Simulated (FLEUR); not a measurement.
# Collinear magnetic orders of EuO with FLEUR

Does EuO prefer parallel or opposed moments?

Calculated with FLEUR MaX-R8.1; PBEsol with U = 6.7 eV, J = 0.7 eV on Eu f; all-electron FLAPW, Dirac cores, scalar-relativistic bands.

## (1) The starting structure

Symmetry: Fm-3m, No. 225, cubic system. The conventional cell has a = 5.144 Å, b = 5.144 Å, c = 5.144 Å, α = 90.00°, β = 90.00°, γ = 90.00°. Nearest to Eu lie 6 O at 2.57 Å. Nearest to O lie 6 Eu at 2.57 Å. Farther neighbours and most contacts between anions are not listed.

## (2) Run 1 (ferro +)

The parallel start comes first: it shows whether parallel moments hold. A Hubbard U acts on the open shell, since semilocal functionals spread its electrons too much.

The file n_mmp_mat seeds the f occupations with whole cubic orbitals by Hund's first rule, so that the U acts from the first pass. inpgen writes inp.xml from crystal.txt; cutoffs, mixing, functional, smearing and local orbitals are then set in the file. The k list default-1 (kpts.xml, not shown) is a Γ-centred 8×8×8 mesh; where the ranks do not divide the number of points, some are split in two of half the weight.

File inp.xml:

```
<?xml version="1.0" encoding="UTF-8" standalone="no"?>
<fleurInput fleurInputVersion="0.39">
   <comment>
      EuO
   </comment>
   <calculationSetup>
      <cutoffs Kmax="3.6" Gmax="10.8" GmaxXC="10.8" numbands="0"/>
      <scfLoop itmax="130" minDistance="0.0001" maxIterBroyd="15" imix="Anderson" alpha="0.05" precondParam="0.0" spinf="2.0" sdNocoIR="T"/>
      <coreElectrons ctail="T" frcor="F" kcrel="0" coretail_lmax="0"/>
      <xcFunctional name="PBEs" relativisticCorrections="F"/>
      <magnetism jspins="2"/>
      <soc l_soc="F" theta="0.0" phi="0.0" spav="F"/>
      <expertModes spex="0" secvar="F"/>
      <geometryOptimization l_f="F" forcealpha="1.0" forcemix="BFGS" epsdisp="0.00001" epsforce="0.00001"/>
      <ldaU l_linMix="F" mixParam="0.05" spinf="1.0"/>
   </calculationSetup>
   <cell>
      <bzIntegration valenceElectrons="23.0" mode="hist" fermiSmearingEnergy="0.00110248">
         <kPointListSelection listName="default-1"/>
         <xi:include xmlns:xi="http://www.w3.org/2001/XInclude" href="kpts.xml"> </xi:include>
      </bzIntegration>
      <xi:include xmlns:xi="http://www.w3.org/2001/XInclude" href="sym.xml"> </xi:include>
      <bulkLattice scale="1.0">
         <bravaisMatrix>
            <row-1>    0.0000000000000000     4.8602811061649698     4.8602811061649698</row-1>
            <row-2>    4.8602811061649698     0.0000000000000000     4.8602811061649698</row-2>
            <row-3>    4.8602811061649698     4.8602811061649698     0.0000000000000000</row-3>
         </bravaisMatrix>
      </bulkLattice>
   </cell>
   <atomSpecies>
      <species name="Europium (7.000" element="Eu" atomicNumber="63">
         <mtSphere radius="2.8" gridPoints="925" logIncrement="0.014"/>
         <atomicCutoffs lmax="10" lnonsphr="8"/>
         <electronConfig flipSpins="F">
            <coreConfig>(1s1/2) (2s1/2) (2p1/2) (2p3/2) (3s1/2) (3p1/2) (3p3/2) (4s1/2) (3d3/2) (3d5/2) (4p1/2) (4p3/2) (4d3/2) (4d5/2)</coreConfig>
            <valenceConfig>(5s1/2) (5p1/2) (5p3/2) (6s1/2) (4f5/2) (4f7/2)</valenceConfig>
            <stateOccupation state="(4f5/2)" spinUp="3.0" spinDown="0.0"/>
            <stateOccupation state="(4f7/2)" spinUp="4.0" spinDown="0.0"/>
         </electronConfig>
         <energyParameters s="6" p="6" d="5" f="4"/>
         <ldaU l="3" U="6.7" J="0.7" l_amf="F"/>
         <lo type="SCLO" l="0" n="5" eDeriv="0"/>
         <lo type="SCLO" l="1" n="5" eDeriv="0"/>
      </species>
      <species name="Oxygen (O)" element="O" atomicNumber="8">
         <mtSphere radius="1.71" gridPoints="565" logIncrement="0.019"/>
         <atomicCutoffs lmax="6" lnonsphr="4"/>
         <electronConfig flipSpins="F">
            <coreConfig>(1s1/2)</coreConfig>
            <valenceConfig>(2s1/2) (2p1/2) (2p3/2)</valenceConfig>
            <stateOccupation state="(2p1/2)" spinUp="0.666667" spinDown="0.666667"/>
            <stateOccupation state="(2p3/2)" spinUp="1.333333" spinDown="1.333333"/>
         </electronConfig>
         <energyParameters s="2" p="2" d="3" f="4"/>
      </species>
   </atomSpecies>
   <atomGroups>
      <atomGroup species="Europium (7.000">
         <relPos label="                   1">.0000000000 .0000000000 .0000000000</relPos>
         <force calculate="T" relaxXYZ="TTT"/>
      </atomGroup>
      <atomGroup species="Oxygen (O)">
         <relPos label="                   2">1.000/2.000 1.000/2.000 1.000/2.000</relPos>
         <force calculate="T" relaxXYZ="TTT"/>
      </atomGroup>
   </atomGroups>
   <output dos="F" band="F" slice="F">
      <bandDOS minEnergy="-.5*Htr" maxEnergy="0.5*Htr" sigma="0.015" storeEVData="T"/>
      <plotting iplot="0" polar="F">
         <plot TwoD="T" vec1="  1.0  0.0  0.0" vec2="  0.0  1.0  0.0" vec3="  0.0  0.0  1.0" zero="  0.0  0.0  0.0" file="plot"/>
      </plotting>
      <moessbauerParams electricFieldGradient="F" isomerShift="F" coreHyperfine="F" valenceHyperfine="F"/>
   </output>
</fleurInput>
```

File crystal.txt:

```
EuO
&input film=F cartesian=F /
0.00000000000  2.57195000000  2.57195000000
2.57195000000  0.00000000000  2.57195000000
2.57195000000  2.57195000000  0.00000000000
1.8897261246
1.0 1.0 1.0

2
63 0.00000000000  0.00000000000  0.00000000000 : 7.000
8 0.50000000000  0.50000000000  0.50000000000

&kpt div1=8 div2=8 div3=8 gamma=T /
```

Launch:

```sh
> OMP_NUM_THREADS=1 inpgen -f crystal.txt > inpgen.log  # inp.xml is then edited as shown
> OMP_NUM_THREADS=1 mpirun -n 4 fleur_MPI > fleur.log
```

The log of the run:

```text
Welcome to FLEUR        (www.flapw.de)
      MaX-Release 8.1          (www.max-centre.eu)

 ========== k-point set info ==========
 Selected k-point list: default-1
 k-point list type: mesh
 0 x 0 x 0
 Number of k points: 32

 ------------Calculation Setup---------------------------
 Number of MPI-tasks      :            4
 Number of PE/node        :            4
 Number of OMP-threads    :            1
 k-points in parallel     :            4
 pe's per k-point         :            1
 No of k-point loops      :            8
 Eigenvalue solver        :       lapack
 Number of basis functions:          202
 Approximate size of matrices (H+S) per k-point:         0.001 GB
 --------------------------------------------------------
 Iteration:     1   Distance:      19.35104505 me/bohr^3
 Iteration:     2   Distance:      15.80245006 me/bohr^3
 Iteration:     3   Distance:       6.18078201 me/bohr^3
 Iteration:     4   Distance:       5.70734570 me/bohr^3
 Iteration:     5   Distance:       3.38314843 me/bohr^3
 Iteration:     6   Distance:       1.29396309 me/bohr^3
 Iteration:     7   Distance:       0.52031890 me/bohr^3
 Iteration:     8   Distance:       0.78756183 me/bohr^3
 Iteration:     9   Distance:       0.19526825 me/bohr^3
 Iteration:    10   Distance:       0.07384929 me/bohr^3
 Iteration:    11   Distance:       0.05130933 me/bohr^3
 Iteration:    12   Distance:       0.01010616 me/bohr^3
 Iteration:    13   Distance:       0.01057976 me/bohr^3
 Iteration:    14   Distance:       0.00129379 me/bohr^3
 Iteration:    15   Distance:       0.00050982 me/bohr^3
 Iteration:    16   Distance:       0.00048343 me/bohr^3
 Iteration:    17   Distance:       0.00039608 me/bohr^3
 Iteration:    18   Distance:       0.00008348 me/bohr^3

 ********************************************************************
 Run finished successfully
 Stop message:
   all done
 ********************************************************************

--- out.xml (last complete iteration) ---
<iteration numberForCurrentRun="   18" overallNumber="   18">
         [... left out ...]
         <bandgap value="0.1751493264" units="eV"/>
         <sumValenceSingleParticleEnergies value="-1.6640308836" units="Htr"/>
         <FermiEnergy value="0.3082107897" units="Htr"/>
         <valenceDensity>
            <mtCharges spin="1">
               <mtCharge atomType="1" total="11.1201605" s="1.0479638" p="2.9507094" d="0.2348895" f="6.8774871"/>
               <mtCharge atomType="2" total="2.6465264" s="0.8252152" p="1.8166076" d="0.0039385" f="0.0006401"/>
            </mtCharges>
            <mtCharges spin="2">
               <mtCharge atomType="1" total="4.1718946" s="1.0385127" p="2.9176291" d="0.1697442" f="0.0366966"/>
               <mtCharge atomType="2" total="2.7447729" s="0.8311618" p="1.9114002" d="0.0018097" f="0.0003282"/>
            </mtCharges>
            <spinDependentCharge spin="1" total="15.0000000" interstitial="1.2333131" mtSpheres="13.7666869"/>
            <spinDependentCharge spin="2" total="8.0000000" interstitial="1.0833325" mtSpheres="6.9166675"/>
            <totalCharge value="23.0000000000"/>
         </valenceDensity>
         [... left out ...]
         <allElectronCharges>
            <spinDependentCharge spin="1" total="39.0000000" interstitial="1.2333222" mtSpheres="37.7666778"/>
            <spinDependentCharge spin="2" total="32.0000000" interstitial="1.0833436" mtSpheres="30.9166564"/>
            <totalCharge value="70.9999999919"/>
         </allElectronCharges>
         <magneticMomentsInMTSpheres units="muBohr">
            <globalMagMoment atomType="1" vec="0.00000   0.00000   6.94827"/>
            <localMagMoment atomType="1" vec="0.00000   0.00000   6.94827"/>
            <globalMagMoment atomType="2" vec="0.00000   0.00000  -0.09825"/>
            <localMagMoment atomType="2" vec="0.00000   0.00000  -0.09825"/>
         </magneticMomentsInMTSpheres>
         <moessbauerParams unitsHFF="kG" unitsIS="e/bohr^3" unitsEFG="Htr/bohr^2">
         </moessbauerParams>
         <totalEnergy value="   -10923.8484833081" units="Htr">
            <sumOfEigenvalues value="    -6704.1837413923">
               <coreElectrons value="-6702.5197105087"/>
               <valenceElectrons value="-1.6640308836"/>
            </sumOfEigenvalues>
            <densityCoulombPotentialIntegral value="-18247.8451253549"/>
            <densityEffectivePotentialIntegral value="-18574.4924977000"/>
            <chargeDenXCDenIntegral value="-248.2828844715"/>
            <FockExchangeEnergyValence value="0.0000000000"/>
            <FockExchangeEnergyCore value="0.0000000000"/>
            <atomTypeDependentContributions atomType="1">
               <electronNucleiInteractionDifferentMTs value="13303.2113189047"/>
               <MadelungTerm value="-28.2224013168"/>
            </atomTypeDependentContributions>
            <atomTypeDependentContributions atomType="2">
               <electronNucleiInteractionDifferentMTs value="88.3925282292"/>
               <MadelungTerm value="-2.8705453287"/>
            </atomTypeDependentContributions>
            <dftUCorrection value="-0.7450013126"/>
            <tkbTimesEntropy value="0.0000032183"/>
            <freeEnergy value="-10923.8484865264"/>
            <extrapolationTo0K value="-10923.8484849172"/>
         </totalEnergy>
         <ldaUDensityMatrix>
            <densityMatrixFor spin="1" atomType="1" uIndex="1" l="3" U="6.70000000" J="0.70000000">
               (+0.98447,+0.00000) (+0.00000,+0.00000) (+0.00000,+0.00000) (+0.00000,+0.00000) (+0.00087,+0.00000) (+0.00000,+0.00000) (+0.00000,+0.00000)
               (+0.00000,+0.00000) (+0.97768,+0.00000) (+0.00000,+0.00000) (+0.00000,+0.00000) (+0.00000,+0.00000) (+0.00566,+0.00000) (+0.00000,+0.00000)
               (+0.00000,+0.00000) (+0.00000,+0.00000) (+0.98402,+0.00000) (+0.00000,+0.00000) (+0.00000,+0.00000) (+0.00000,+0.00000) (+0.00087,+0.00000)
               (+0.00000,+0.00000) (+0.00000,+0.00000) (+0.00000,+0.00000) (+0.98514,+0.00000) (+0.00000,+0.00000) (+0.00000,+0.00000) (+0.00000,+0.00000)
               (+0.00087,+0.00000) (+0.00000,+0.00000) (+0.00000,+0.00000) (+0.00000,+0.00000) (+0.98402,+0.00000) (+0.00000,+0.00000) (+0.00000,+0.00000)
               (+0.00000,+0.00000) (+0.00566,+0.00000) (+0.00000,+0.00000) (+0.00000,+0.00000) (+0.00000,+0.00000) (+0.97768,+0.00000) (+0.00000,+0.00000)
               (+0.00000,+0.00000) (+0.00000,+0.00000) (+0.00087,+0.00000) (+0.00000,+0.00000) (+0.00000,+0.00000) (+0.00000,+0.00000) (+0.98447,+0.00000)
            </densityMatrixFor>
            <densityMatrixFor spin="2" atomType="1" uIndex="1" l="3" U="6.70000000" J="0.70000000">
               (+0.00695,+0.00000) (+0.00000,+0.00000) (+0.00000,+0.00000) (+0.00000,+0.00000) (+0.00331,+0.00000) (+0.00000,+0.00000) (+0.00000,+0.00000)
               (+0.00000,+0.00000) (+0.00139,+0.00000) (+0.00000,+0.00000) (+0.00000,+0.00000) (+0.00000,+0.00000) (+0.00129,+0.00000) (+0.00000,+0.00000)
               (+0.00000,+0.00000) (+0.00000,+0.00000) (+0.00524,+0.00000) (+0.00000,+0.00000) (+0.00000,+0.00000) (+0.00000,+0.00000) (+0.00331,+0.00000)
               (+0.00000,+0.00000) (+0.00000,+0.00000) (+0.00000,+0.00000) (+0.00952,+0.00000) (+0.00000,+0.00000) (+0.00000,+0.00000) (+0.00000,+0.00000)
               (+0.00331,+0.00000) (+0.00000,+0.00000) (+0.00000,+0.00000) (+0.00000,+0.00000) (+0.00524,+0.00000) (+0.00000,+0.00000) (+0.00000,+0.00000)
               (+0.00000,+0.00000) (+0.00129,+0.00000) (+0.00000,+0.00000) (+0.00000,+0.00000) (+0.00000,+0.00000) (+0.00139,+0.00000) (+0.00000,+0.00000)
               (+0.00000,+0.00000) (+0.00000,+0.00000) (+0.00331,+0.00000) (+0.00000,+0.00000) (+0.00000,+0.00000) (+0.00000,+0.00000) (+0.00695,+0.00000)
            </densityMatrixFor>
         </ldaUDensityMatrix>
         <ldaUDensityMatrixConvergence>
            <distance spin="1" distance="0.000000"/>
            <distance spin="2" distance="0.000000"/>
         </ldaUDensityMatrixConvergence>
         <densityConvergence units="me/bohr^3">
            <chargeDensity spin="1" distance="0.0000640749"/>
            <chargeDensity spin="2" distance="0.0000318791"/>
            <overallChargeDensity distance="0.0000834801"/>
            <spinDensity distance="0.0000572259"/>
         </densityConvergence>
      </iteration>
```

The job ended after 12 s (4 MPI ranks of Arm Neoverse V1, shared host; peak memory 0.22 GiB; 46 s of CPU time).

Read from the output:

```yaml
free_energy: -297253.0605 eV
program_s_band_gap_on_this_mesh_in_a_metal_only_a_level_spacing: 0.1751 eV
magnetization: 7 μB
final_state: ferromagnetic, with opposed induced moments
largest_moment: 6.948 μB
```

After 18 cycles the largest moment stands at 6.95 μB.

[end of part 1 of 3]

[Logs and program files are shortened in this print: banners, set-up blocks, solver, clock and traceback lines can be left out without a mark of their own.]

[Logs are printed without paths, hosts, clocks, repeated set-up lines and the standing remarks that a program may print on its own settings, such as how far it seeks lower states.]

[Hosts, paths, dates, database ids (printed as entryN), source tags and the programs' standing remarks are cut or masked in the printed files.]

[Where a cell is said to come from a database of computed structures, the database is the Materials Project.]
